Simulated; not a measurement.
# The substitutional impurity P_F in MgF2 (P4_2/mnm) at charge −2, part 2 of 2

How does the lattice of MgF2 (P4_2/mnm) respond to P_F at charge −2, and which states lie at the filling edge? The model is a cell of 72 host atoms with 1 F taken out and 1 P put in.

Plane-wave PAW DFT, PBEsol; relaxation and single points of a defect supercell at fixed charge in a uniform background.

So far: Set-up; Geometry, PBEsol.

**3. Single point on the relaxed structure**

Level of this step: plane-wave PAW DFT, PBEsol; single point of a charged defect supercell on the structure relaxed with PBEsol; PAW set soft_1.

Defect states can disperse in a cell of this size, so the energy is taken again at a 2×2×2 shifted mesh, on the relaxed structure. This run also reports how far each state near the gap is spread.

The sampling is now a 2×2×2 shifted mesh.

Input file qm2.point/input.yaml:

```yaml
crystal:
  checkpoint: "../qm2.relax.run"
  host: checkpoint
total_charge: -2
basis:
  ecutwfc: 420
  xc_grid: 2
hamiltonian:
  xc: pbesol
  pseudopotentials: { kind: paw, paw: { folder: soft_1 }, xc_functional: pbe }
kpoints:
  mp_grid: { grid: [2, 2, 2], shift: [0.5, 0.5, 0.5] }
scf:
  occupations: { method: fermi_dirac, width: 0.01 }
  max_iter: 60
output:
  forces: true
  eigenvalues: true
  charged_corrections:
    epsilon: [2.03, 2.03, 2.06]
    static_epsilon: [5.73, 5.73, 4.84]
    defect_position: [0.401731, 0.598269, 0.5]
  eigenstates: { localisation: true }
  populations: true
checkpoint:
  read: "../qm2.relax.run"
  write: "../qm2.point.run"
  compress: false
  write_wavefunctions: false
  write_every: 100000
```

The run is started by

```console
$ dft run input.yaml --threads 4 --pin off --max-ram 15073MiB --backend cpu --events-out ev --progress --plain --runs-dir out
```

Numbers of over 12 decimals in the logs are rounded to 6 here.

What it wrote:

```text
[...]
crystal.checkpoint: the structure is that of <dir>, a `relax` run, at its step 11: its result, under pbesol at a charge of -2 e; 72 atoms read, 0 with a starting moment; crystal.structure_sha256 for this input is
[...]
Crystal: 72 atoms, lattice volume = 791.292 Å³
Basis set: ecut = 420 eV, 15483 PW (Γ), exchange–correlation on 128×128×128 points (8 copies of the dense FFT grid, shifted against one another)
Bands: 360, of which v1, the nominal top of the filled ones, is band 288 counted from 1 (287 counted from 0)
Symmetry: 1 space group operations
[...]
k-points: 4 of 8 (time reversal used)
[...]
iter 1 solved again at ethr=4.19e-8 eV; its pass at ethr=3.10e-3 eV (dr2=2.41e-4 eV) is discarded
[...]
SCF iter   4: F=-84349.122614 eV  HF=-84349.122614 eV  |F-HF|=3.58e-9  |Δ(HF+E_count)|=   2.13e-7  Δρ=1.67e-6  dr2=1.51e-8  ethr=1.74e-11  ⟨swp⟩=5.8  Hψ=6616  notcnv=0
SCF 1 converged in 4 iterations: F = -84349.122614 eV  dr2 = 1.51e-8
[...]
SCF converged after 4 iterations
Free energy (F): -84349.122614 eV
[...]
Internal energy: -84349.122614 eV  (E = F + TS)
E sigma→0 (E₀):  -84349.122614 eV
Fermi energy:    8.468739 eV
[...]
--- Forces (eV/Å), atoms counted from 1 ---
  atom   1  Mg    -0.00278517    -0.00058210     0.00028444
  atom   2  Mg    -0.00273764    -0.00101548    -0.00020260
  [... 22 atoms left out ...]
  atom  25  Mg    -0.00193115     0.00094274     0.00098910
  [... 1 atom left out ...]
  atom  27  F      0.00004902    -0.00012960    -0.00033777
  atom  28  P      0.00398087    -0.00300738     0.00016978
  [... 4 atoms left out ...]
  atom  33  F      0.00060306     0.00187590    -0.00011336
  atom  34  F     -0.00020944     0.00039962     0.00046103
  [... 13 atoms left out ...]
  atom  48  F     -0.00211850     0.00002760    -0.00057652
  [... 13 atoms left out ...]
  atom  62  Mg     0.00232578    -0.00117134    -0.00042082
  [... 2 atoms left out ...]
  atom  65  F     -0.00232137    -0.00104827     0.00024102
  [... 2 atoms left out ...]
  atom  68  Mg     0.00173277     0.00209603     0.00095440
  [... 2 atoms left out ...]
  atom  71  F     -0.00120499     0.00003453     0.00022021
  [... 1 atom left out ...]
  max |Σ_I F_I| component: 3.70e-5 eV/Å
[...]
F Makov-Payne    = n/a  (the rows are of the electrons' constant alone; dft place-levels tells what screens the charge)
[...]
--- Band table (eV) ---
[...]
[... further k-points left out ...]
--- Löwdin populations: 72 sites ---
  site symbol       q [e]
     0     Mg      8.3550
     1     Mg      8.3493
  [... 22 atoms left out ...]
    24     Mg      8.4456
  [... 1 atom left out ...]
    26      F      7.7802
    27      P      6.8593
  [... 4 atoms left out ...]
    32      F      7.7802
    33      F      7.7812
  [... 13 atoms left out ...]
    47      F      7.7826
  [... 13 atoms left out ...]
    61     Mg      8.4439
  [... 2 atoms left out ...]
    64      F      7.7790
  [... 2 atoms left out ...]
    67     Mg      8.4438
  [... 2 atoms left out ...]
    70      F      7.7790
  [... 1 atom left out ...]
  spilling = 0.004612 (of n_electrons = 576.000000)
```

Elapsed: 82 s, on 4 threads of Arm Neoverse V1, shared host; peak memory 4.9 GiB.

Under PBEsol at a 2×2×2 shifted mesh the largest force component on this structure is 0.00 eV/Å.

States next to the filling edge at the first k-point, on the run's own zero (eigenstates.tsv). The participation number counts the atoms that a state is spread over, of 72; bands count from 0.

| spin | band | energy (eV) | occupation | participation | largest share on | share |
| --- | --- | --- | --- | --- | --- | --- |
| both | 282 | 2.285 | 2.00 | 7.4 | F12 | 0.28 |
| both | 283 | 2.310 | 2.00 | 7.4 | F12 | 0.28 |
| both | 284 | 2.386 | 2.00 | 13.2 | F29 | 0.15 |
| both | 285 | 6.505 | 2.00 | 3.2 | P28 | 0.54 |
| both | 286 | 6.553 | 2.00 | 3.2 | P28 | 0.53 |
| both | 287 | 7.006 | 2.00 | 2.8 | P28 | 0.58 |
| both | 288 | 9.944 | 0.00 | 67.5 | F57 | 0.02 |
| both | 289 | 11.056 | 0.00 | 54.6 | F6 | 0.04 |
| both | 290 | 11.220 | 0.00 | 62.2 | F70 | 0.03 |
| both | 291 | 11.249 | 0.00 | 63.8 | F63 | 0.03 |
| both | 292 | 11.952 | 0.00 | 46.0 | P28 | 0.05 |

Under PBEsol at the first k-point of a 2×2×2 shifted mesh, the highest filled state is spread over 3 of 72 atoms, and the lowest empty one, 2.94 eV above it, is spread over 68 of 72 atoms.

Valence electrons by atom (Löwdin), nearest atoms first, with the excess over far atoms of the same element, which can also hold differences between inequivalent host sites (the log counts sites from 0):

| atom | distance from the centre (Å) | electrons | excess |
| --- | --- | --- | --- |
| P28 | 1.15 | 6.859 | - |
| Mg68 | 2.03 | 8.444 | 0.093 |
| Mg62 | 2.04 | 8.444 | 0.093 |
| Mg25 | 2.23 | 8.446 | 0.095 |
| F48 | 2.67 | 7.783 | 0.004 |
| F71 | 2.81 | 7.779 | 0.000 |
| F65 | 2.81 | 7.779 | 0.000 |
| F33 | 2.89 | 7.780 | 0.001 |

From the caveats of place-levels on the PBEsol run of this state at a 2×2×2 shifted mesh, each cut to its opening words:

- charge −2: it parts from the run that its charge is read beside by 2 carriers, of which the mean alone is read, by its potential at epsilon [2.03, 2.03, 2.06], taken for [...]
- charge −2: the far atoms show a dipole or second moment of the defect's charge, for which the correction takes or leaves out 0.065 eV: further moments aren't read, and [...]
- charge −2: its displacements don't fall off away from the defect: farther atoms stand 0.093 Å off the host's places

**4. Results**

| Property | Result |
| --- | --- |
| charge | −2 |
| total moment | none, the run has no spin polarisation |
| energy gained in the first finished relaxation of this state as set up | 6.94 eV, from the randomly displaced start |
| largest displacement from the ideal sites | 1.15 Å |
| neighbours of P28 | Mg 2.31, Mg 2.43, Mg 2.43, Mg 2.49, F 2.84, F 2.90, F 2.90, F 2.93, F 2.93 Å |
| correction by place-levels, image charge and alignment (PBEsol) | 0.98 eV |
| move of P28 off its site | 1.15 Å |
| highest filled state at the first k-point | spread over 3 of 72 atoms |
| lowest empty state at the first k-point | 2.94 eV above it, spread over 68 of 72 atoms |

In words: At charge −2 the cell relaxes by 6.94 eV from its start (a figure that depends in part on that start) in its first finished relaxation; after the last one (PBEsol) atoms stand up to 1.15 Å from the ideal sites; at the first k-point the highest filled state is spread over 3 of 72 atoms and the lowest empty one lies 2.94 eV above it. place-levels (PBEsol) holds charge −2 at 0 μB, and puts (−1/−2) at 5.67 eV above the valence top, with a gap of 6.89 eV. The energy fell by 6.936 eV from the randomly displaced start; against the sites as typed, P28 ends farthest off, by 1.15 Å, once the mean shift is taken out. P28 ends 1.15 Å from where it was put, so the defect's name tells the start alone. Against a neutral run at the same places, place-levels reads the difference in charge as narrow (1.38 Å where it is widest against the cell, wide from 1.59 Å); the carrier so read can be that of either run. What this leaves open: PBEsol makes the gap too small and tends to spread out bound carriers.

[Logs are printed without paths, hosts, clocks, repeated set-up lines and the standing remarks that a program may print on its own settings, such as how far it seeks lower states.]

[Hosts, paths, dates, database ids (printed as entryN), source tags and the programs' standing remarks are cut or masked in the printed files.]

[A defect's name tells the site on which it was built; relaxed atoms can leave that site.]

[For some hosts the program warned that the k-mesh of the response run may be too coarse for force constants and the static dielectric constant; such warnings are not shown here.]
